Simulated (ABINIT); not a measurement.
# A GW run on WSe2 (P6_3/mmc) in ABINIT, with inputs changed

Aim: change inputs of a GW run on WSe2 (P6_3/mmc) and see what moves.

Calculated with ABINIT 10.8.3; PBE and many-body steps on it, plane waves.

The database entry behind the starting cell differs from later determinations by our own check (a about 0.2 % long), so it need not match the best structure at ambient conditions.

### Step 1. Set-up

It takes space group P6_3/mmc (No. 194, hexagonal). Conventional cell: a = 3.290 Å, b = 3.290 Å, c = 12.970 Å, α = 90.00°, β = 90.00°, γ = 120.00°. Nearest to W lie 6 Se at 2.53 Å. Se has 3 W at 2.53 Å nearest. Farther neighbours and most contacts between anions are not listed.

The cell and positions come from the Crystallography Open Database and are kept as given unless a step says otherwise. Spin-orbit coupling is left out unless a step names it.

### Step 2. Screening, 3×3×1 mesh, 137 bands, screening to 108.8 eV

This step: ABINIT 10.8.3; RPA screening on PBE, plane waves, norm-conserving pseudopotentials.

The RPA dielectric matrix is built and inverted for each q.

Contents of run.abi:

```
acell 3*1.0 Angstrom
rprim 
  3.290000000028 -0.000000000007 0.000000000000
  -1.645000000008 2.849223578479 0.000000000000
  0.000000000000 0.000000000000 12.970000000000
ntypat 2
znucl 74 34
natom 6
typat 1 1 2 2 2 2
xred 
  0.333333333333 0.666666666667 0.250000000000
  0.666666666667 0.333333333333 0.750000000000
  0.333333333333 0.666666666667 0.621000000000
  0.666666666667 0.333333333333 0.121000000000
  0.333333333333 0.666666666667 0.879000000000
  0.666666666667 0.333333333333 0.379000000000
pp_dirpath "pseudos"
pseudos "W.upf, Se.upf"
ecut 58
ngkpt 3 3 1
nshiftk 1
shiftk 0 0 0
kptopt 1
chksymbreak 0
istwfk *1
occopt 1
irdwfk 1
optdriver 3
nband 137
ecuteps 4
inclvkb 2
awtr 1
symchi 1
indata_prefix "in"
outdata_prefix "out"
tmpdata_prefix "tmp"
```

The run is started by

```bash
OMP_NUM_THREADS=1 mpirun -n 4 abinit run.abi > log
```

Output:

```text
.Version 10.8.3 of ABINIT. v10.8.2 released Aug 2026.

 Symmetries : space group P6_3/m m c (#194); Bravais hP (primitive hexag.)
[... echo of the input left out ...]
== DATASET  1 ==================================================================
-   mpi_nproc: 4, omp_nthreads: 1 (-1 if OMP is not activated)

--- !DatasetInfo
iteration_state: {dtset: 1, }
dimensions: {natom: 6, nkpt: 3, mband: 137, nsppol: 1, nspinor: 1, nspden: 1, mpw: 17365, }
cutoff_energies: {ecut:  58.0, pawecutdg:  -1.0, }
electrons: {nelect:   1.24000000E+02, charge:   0.00000000E+00, occopt:   1.00000000E+00, tsmear:   1.00000000E-02, }

 SCREENING: Calculation of the susceptibility and dielectric matrices

 Based on a program developped by R.W. Godby, V. Olevano, G. Onida, and L. Reining.
 Incorporated in ABINIT by V. Olevano, G.-M. Rignanese, and M. Torrent.
.Using double precision arithmetic ; gwpc =  8

[... cell and pseudopotentials left out ...]
--------------------------------------------------------------------------------

 ==== K-mesh for the wavefunctions ====
 Number of points in the irreducible wedge :     3
[... list of points left out ...]
 Together with 24 symmetry operations and time-reversal symmetry
 yields     9 points in the full Brillouin Zone.

 ==== Q-mesh for the screening function ====
 Number of points in the irreducible wedge :     3
[... list of points left out ...]
 Together with 24 symmetry operations and time-reversal symmetry
 yields     9 points in the full Brillouin Zone.

 setmesh: FFT mesh size selected  =    24x   24x  108
          total number of points  =        62208

 vcoul_init : cutoff-mode = AUXILIARY_FUNCTION
 q-points for optical limit:   1
     1)      0.000010    0.000020    0.000030

- screening: taking advantage of time-reversal symmetry
- Maximum band index for partially occupied states nbvw = 62
- Remaining bands to be divided among processors   nbcw = 75
- Number of bands treated by each node ~18

 Number of electrons calculated from density =  124.0000; Expected =  124.0000
 average of density, n =  0.151134
 r_s =    1.1646
 omega_plasma =   37.5005 [eV]

 calculating chi0 at frequencies [eV] :
  1    0.000000E+00    0.000000E+00
  2    0.000000E+00    3.750049E+01

--------------------------------------------------------------------------------
  q-point number  1        q = ( 0.000000, 0.000000, 0.000000) [r.l.u.]
--------------------------------------------------------------------------------
[... chi0 elements left out ...]
 For q-point:  0.000010 0.000020 0.000030
  dielectric constant =  18.7574
  dielectric constant without local fields =  20.9990

  Average fulfillment of the sum rule on Im[epsilon] for q-point    1 :     35.51  [%]
[... wings left out ...]
  q-point number  2        q = ( 0.333333, 0.000000, 0.000000) [r.l.u.]
--------------------------------------------------------------------------------
[... chi0 elements left out ...]
  Average fulfillment of the sum rule on Im[epsilon] for q-point    2 :     32.93  [%]

 [... 1 further q-points ...]
```

Elapsed: 92 s, on 4 MPI ranks of Arm Neoverse V1, shared host; peak memory 2.4 GiB; 6.2 min of CPU time.

This step gave:

```yaml
eps_infinity_with_local_fields_on_this_mesh_along_the_program_s_q_direction: 18.76
the_same_without_local_fields: 21.00
plasma_frequency: 37.50 eV
plane_waves_in_the_screening_matrix: 317
```

Local fields lower ε∞ by 11 %. On a Γ-centred mesh this coarse the value itself is usually too large, while a short band sum pulls it down.

### Step 3. Base

The self-energy is evaluated for the states that the input lists, and the levels follow from it, in one-shot runs by the linearised quasiparticle equation.

This step: G0W0 on PBE, plane waves, norm-conserving pseudopotentials.

run.abi: that of step 2 with these lines changed.

```diff
@@ -27,8 +27,17 @@
 irdwfk 1
-optdriver 3
+optdriver 4
 nband 137
+gwcalctyp 0
+ecutsigx 58
+symsigma 1
+nkptgw 2
+kptgw 
+  0.0000000000 0.0000000000 0.0000000000
+  0.3333333333 0.3333333333 0.0000000000
+bdgw 
+  61 64
+  61 64
 ecuteps 4
-inclvkb 2
-awtr 1
-symchi 1
+irdscr 1
+ppmodel 1
 indata_prefix "in"
```

Output:

```text
.Version 10.8.3 of ABINIT. v10.8.2 released Aug 2026.

 Symmetries : space group P6_3/m m c (#194); Bravais hP (primitive hexag.)
[... echo of the input left out ...]
== DATASET  1 ==================================================================
-   mpi_nproc: 4, omp_nthreads: 1 (-1 if OMP is not activated)

--- !DatasetInfo
iteration_state: {dtset: 1, }
dimensions: {natom: 6, nkpt: 3, mband: 137, nsppol: 1, nspinor: 1, nspden: 1, mpw: 17365, }
cutoff_energies: {ecut:  58.0, pawecutdg:  -1.0, }
electrons: {nelect:   1.24000000E+02, charge:   0.00000000E+00, occopt:   1.00000000E+00, tsmear:   1.00000000E-02, }

 SIGMA: Calculation of the GW corrections

 Based on a program developped by R.W. Godby, V. Olevano, G. Onida, and L. Reining.
 Incorporated in ABINIT by V. Olevano, G.-M. Rignanese, and M. Torrent.
.Using double precision arithmetic ; gwpc =  8

[... cell and pseudopotentials left out ...]
--------------------------------------------------------------------------------

 ==== K-mesh for the wavefunctions ====
 Number of points in the irreducible wedge :     3
[... list of points left out ...]
 Together with 24 symmetry operations and time-reversal symmetry
 yields     9 points in the full Brillouin Zone.

 ==== Q-mesh for screening function ====
 Number of points in the irreducible wedge :     3
[... list of points left out ...]
 Together with 24 symmetry operations and time-reversal symmetry
 yields     9 points in the full Brillouin Zone.

 vcoul_init : cutoff-mode = AUXILIARY_FUNCTION
 q-points for optical limit:   1
     1)      0.000010    0.000020    0.000030
 setmesh: FFT mesh size selected  =    40x   40x  180
          total number of points  =       288000

 Number of electrons calculated from density =  124.0000; Expected =  124.0000
 average of density, n =  0.151134
 r_s =    1.1646
 omega_plasma =   37.5005 [eV]

 === KS Band Gaps ===
  >>>> For spin  1
   Minimum direct gap =   1.5238 [eV], located at k-point      :   0.3333  0.3333  0.0000
   Fundamental gap    =   1.3302 [eV], Top of valence bands at :   0.0000  0.0000  0.0000
                                       Bottom of conduction at :   0.3333  0.3333  0.0000
 SIGMA fundamental parameters:
 PLASMON POLE MODEL  1
 number of plane-waves for SigmaX                17365
 number of plane-waves for SigmaC and W            317
 number of plane-waves for wavefunctions         17365
 number of bands                                   137
 number of independent spin polarizations            1
 number of spinorial components                      1
 number of k-points in IBZ                           3
 number of q-points in IBZ                           3
 number of symmetry operations                      24
 number of k-points in BZ                            9
 number of q-points in BZ                            9
 number of frequencies for dSigma/dE                 9
 frequency step for dSigma/dE [eV]                0.25
 number of omega for Sigma on real axis              0
 max omega for Sigma on real axis  [eV]           0.00
 zcut for avoiding poles [eV]                     0.10

 EPSILON^-1 parameters (SCR file):
 dimension of the eps^-1 matrix on file            317
 dimension of the eps^-1 matrix used               317
 number of plane-waves for wavefunctions         17365
 number of bands                                   137
 number of q-points in IBZ                           3
 number of frequencies                               2
 number of real frequencies                          1
 number of imag frequencies                          1

 matrix elements of self-energy operator (all in [eV])

 Perturbative Calculation

--- !SelfEnergy_ee
iteration_state: {dtset: 1, }
kpoint     : [   0.000,    0.000,    0.000, ]
spin       : 1
KS_gap     :    2.641
QP_gap     :    3.144
Delta_QP_KS:    0.503
data: !SigmaeeData |
     Band     E0 <VxcDFT>   SigX SigC(E0)      Z dSigC/dE  Sig(E)    E-E0       E
       61   8.758 -14.826 -17.379   2.645   0.805  -0.243 -14.752   0.074   8.832
       62   9.827 -16.046 -16.694   1.369   0.797  -0.255 -15.472   0.574  10.401
       63  12.468 -15.994 -11.310  -3.343   0.803  -0.245 -14.917   1.077  13.545
       64  12.468 -15.994 -11.310  -3.343   0.803  -0.245 -14.917   1.077  13.545

--- !SelfEnergy_ee
iteration_state: {dtset: 1, }
kpoint     : [   0.333,    0.333,    0.000, ]
spin       : 1
KS_gap     :    1.524
QP_gap     :    2.167
Delta_QP_KS:    0.644
data: !SigmaeeData |
     Band     E0 <VxcDFT>   SigX SigC(E0)      Z dSigC/dE  Sig(E)    E-E0       E
       61   9.388 -14.952 -16.073   1.654   0.796  -0.256 -14.527   0.425   9.812
       62   9.634 -15.594 -16.603   1.648   0.795  -0.257 -15.086   0.508  10.142
       63  11.158 -16.260 -11.196  -3.611   0.793  -0.261 -15.108   1.152  12.310
       64  11.158 -16.260 -11.196  -3.611   0.793  -0.261 -15.108   1.152  12.310

== END DATASET(S) ==============================================================
================================================================================

 -outvars: echo values of variables after computation  --------
           etotal      0.0000000000E+00
            nband         137
             nkpt           3
          spgroup         194
 [... the other variables as echoed above ...]

 Calculation completed.
```

Wall time 15 s (4 MPI ranks); peak memory 1.9 GiB.

This step gave:

| Property | Result |
| --- | --- |
| G0W0 gap on the points computed | 1.909 eV |
| starting gap on the mesh | 1.330 eV |
| k of the valence top | 0, 0, 0 |
| k of the conduction bottom | 0.3333, 0.3333, 0 |
| Z at the valence top | 0.797 |
| Z at the conduction bottom | 0.793 |
| least direct G0W0 gap on the computed points | 2.168 eV |

The gap on the mesh goes from 1.33 eV to 1.91 eV, a correction of +0.58 eV.

### Step 4. No symmetry in the self-energy

run.abi: that of step 3 with these lines changed.

```diff
@@ -31,3 +31,3 @@
 ecutsigx 58
-symsigma 1
+symsigma 0
 nkptgw 2
```

Output:

```text
.Version 10.8.3 of ABINIT. v10.8.2 released Aug 2026.

 Symmetries : space group P6_3/m m c (#194); Bravais hP (primitive hexag.)
[... echo of the input left out ...]
== DATASET  1 ==================================================================
-   mpi_nproc: 4, omp_nthreads: 1 (-1 if OMP is not activated)

--- !DatasetInfo
iteration_state: {dtset: 1, }
dimensions: {natom: 6, nkpt: 3, mband: 137, nsppol: 1, nspinor: 1, nspden: 1, mpw: 17365, }
cutoff_energies: {ecut:  58.0, pawecutdg:  -1.0, }
electrons: {nelect:   1.24000000E+02, charge:   0.00000000E+00, occopt:   1.00000000E+00, tsmear:   1.00000000E-02, }

 SIGMA: Calculation of the GW corrections

 Based on a program developped by R.W. Godby, V. Olevano, G. Onida, and L. Reining.
 Incorporated in ABINIT by V. Olevano, G.-M. Rignanese, and M. Torrent.
.Using double precision arithmetic ; gwpc =  8

[... cell and pseudopotentials left out ...]
--------------------------------------------------------------------------------

 ==== K-mesh for the wavefunctions ====
 Number of points in the irreducible wedge :     3
[... list of points left out ...]
 Together with 24 symmetry operations and time-reversal symmetry
 yields     9 points in the full Brillouin Zone.

 ==== Q-mesh for screening function ====
 Number of points in the irreducible wedge :     3
[... list of points left out ...]
 Together with 24 symmetry operations and time-reversal symmetry
 yields     9 points in the full Brillouin Zone.

 vcoul_init : cutoff-mode = AUXILIARY_FUNCTION
 q-points for optical limit:   1
     1)      0.000010    0.000020    0.000030
 setmesh: FFT mesh size selected  =    40x   40x  180
          total number of points  =       288000

 Number of electrons calculated from density =  124.0000; Expected =  124.0000
[...]
number of omega for Sigma on real axis              0
 max omega for Sigma on real axis  [eV]           0.00
 zcut for avoiding poles [eV]                     0.10

 EPSILON^-1 parameters (SCR file):
 dimension of the eps^-1 matrix on file            317
 dimension of the eps^-1 matrix used               317
 number of plane-waves for wavefunctions         17365
 number of bands                                   137
 number of q-points in IBZ                           3
 number of frequencies                               2
 number of real frequencies                          1
 number of imag frequencies                          1

 matrix elements of self-energy operator (all in [eV])

 Perturbative Calculation

--- !SelfEnergy_ee
iteration_state: {dtset: 1, }
kpoint     : [   0.000,    0.000,    0.000, ]
spin       : 1
KS_gap     :    2.641
QP_gap     :    3.143
Delta_QP_KS:    0.502
data: !SigmaeeData |
     Band     E0 <VxcDFT>   SigX SigC(E0)      Z dSigC/dE  Sig(E)    E-E0       E
       61   8.758 -14.826 -17.379   2.645   0.805  -0.243 -14.752   0.074   8.832
       62   9.827 -16.046 -16.694   1.369   0.797  -0.255 -15.472   0.574  10.401
       63  12.468 -15.994 -11.310  -3.344   0.803  -0.245 -14.918   1.076  13.544
[...]
--- !SelfEnergy_ee
iteration_state: {dtset: 1, }
kpoint     : [   0.333,    0.333,    0.000, ]
spin       : 1
KS_gap     :    1.524
QP_gap     :    2.167
Delta_QP_KS:    0.644
data: !SigmaeeData |
     Band     E0 <VxcDFT>   SigX SigC(E0)      Z dSigC/dE  Sig(E)    E-E0       E
[...]
63  11.158 -16.260 -11.196  -3.611   0.793  -0.261 -15.108   1.152  12.310
       64  11.158 -16.260 -11.196  -3.611   0.793  -0.261 -15.108   1.152  12.310

== END DATASET(S) ==============================================================
================================================================================

 -outvars: echo values of variables after computation  --------
           etotal      0.0000000000E+00
            nband         137
             nkpt           3
          spgroup         194
 [... the other variables as echoed above ...]

 Calculation completed.
```

The job ended after 27 s (4 MPI ranks; peak memory 1.9 GiB; 1.8 min of CPU time).

Numbers from this step:

```
G0W0 gap on the points computed              : 1.909 eV
starting gap on the mesh                     : 1.330 eV
k of the valence top                         : 0, 0, 0
k of the conduction bottom                   : 0.3333, 0.3333, 0
Z at the valence top                         : 0.797
Z at the conduction bottom                   : 0.793
least direct G0W0 gap on the computed points : 2.168 eV
```

Against G0W0 in ABINIT (3×3×1 mesh, 137 bands, screening to 108.8 eV, Godby-Needs plasmon pole), the gap moves by +0.000 eV.

### Step 5. Broadening of the poles

run.abi: that of step 4 with these lines changed.

```diff
@@ -31,3 +31,3 @@
 ecutsigx 58
-symsigma 0
+symsigma 1
 nkptgw 2
@@ -42,2 +42,3 @@
 ppmodel 1
+zcut 0.01 eV
 indata_prefix "in"
```

Output:

```text
.Version 10.8.3 of ABINIT. v10.8.2 released Aug 2026.

 Symmetries : space group P6_3/m m c (#194); Bravais hP (primitive hexag.)
[... echo of the input left out ...]
== DATASET  1 ==================================================================
-   mpi_nproc: 4, omp_nthreads: 1 (-1 if OMP is not activated)

--- !DatasetInfo
iteration_state: {dtset: 1, }
dimensions: {natom: 6, nkpt: 3, mband: 137, nsppol: 1, nspinor: 1, nspden: 1, mpw: 17365, }
cutoff_energies: {ecut:  58.0, pawecutdg:  -1.0, }
[...]
Band     E0 <VxcDFT>   SigX SigC(E0)      Z dSigC/dE  Sig(E)    E-E0       E
[...]
63  11.158 -16.260 -11.196  -3.611   0.793  -0.261 -15.108   1.152  12.310
       64  11.158 -16.260 -11.196  -3.611   0.793  -0.261 -15.108   1.152  12.310

== END DATASET(S) ==============================================================
================================================================================

 -outvars: echo values of variables after computation  --------
           etotal      0.0000000000E+00
            nband         137
             nkpt           3
          spgroup         194
 [... the other variables as echoed above ...]

 Calculation completed.
```

It took 15 s on 4 MPI ranks; peak memory 1.9 GiB.

Numbers from this step:

```
G0W0 gap on the points computed              : 1.909 eV
starting gap on the mesh                     : 1.330 eV
k of the valence top                         : 0, 0, 0
k of the conduction bottom                   : 0.3333, 0.3333, 0
least direct G0W0 gap on the computed points : 2.168 eV
```

Against G0W0 in ABINIT (3×3×1 mesh, 137 bands, screening to 108.8 eV, Godby-Needs plasmon pole), the gap moves by +0.000 eV.

(Continued in part 2 of 3.)

[Paths, hosts, dates, memory and timing lines, banners, echoed tables and standing remarks are left out of the program output.]

[Logs are printed without paths, hosts, clocks, repeated set-up lines and the standing remarks that a program may print on its own settings, such as how far it seeks lower states.]

[Runs of the session that timed out or met a known fault of the program may be left out.]

[Hosts, paths, dates, database ids (printed as entryN), source tags and the programs' standing remarks are cut or masked in the printed files.]

[G0W0 gaps are taken among the corrected bands and points alone; a level outside them can change the order at an edge.]

[Where the unnamed code stands beside ABINIT at settings called matched, ABINIT's density can come from a denser mesh and the files from another edition; pairs whose starting gaps differed by over 0.03 eV were left out, so agreement reads better than it is.]
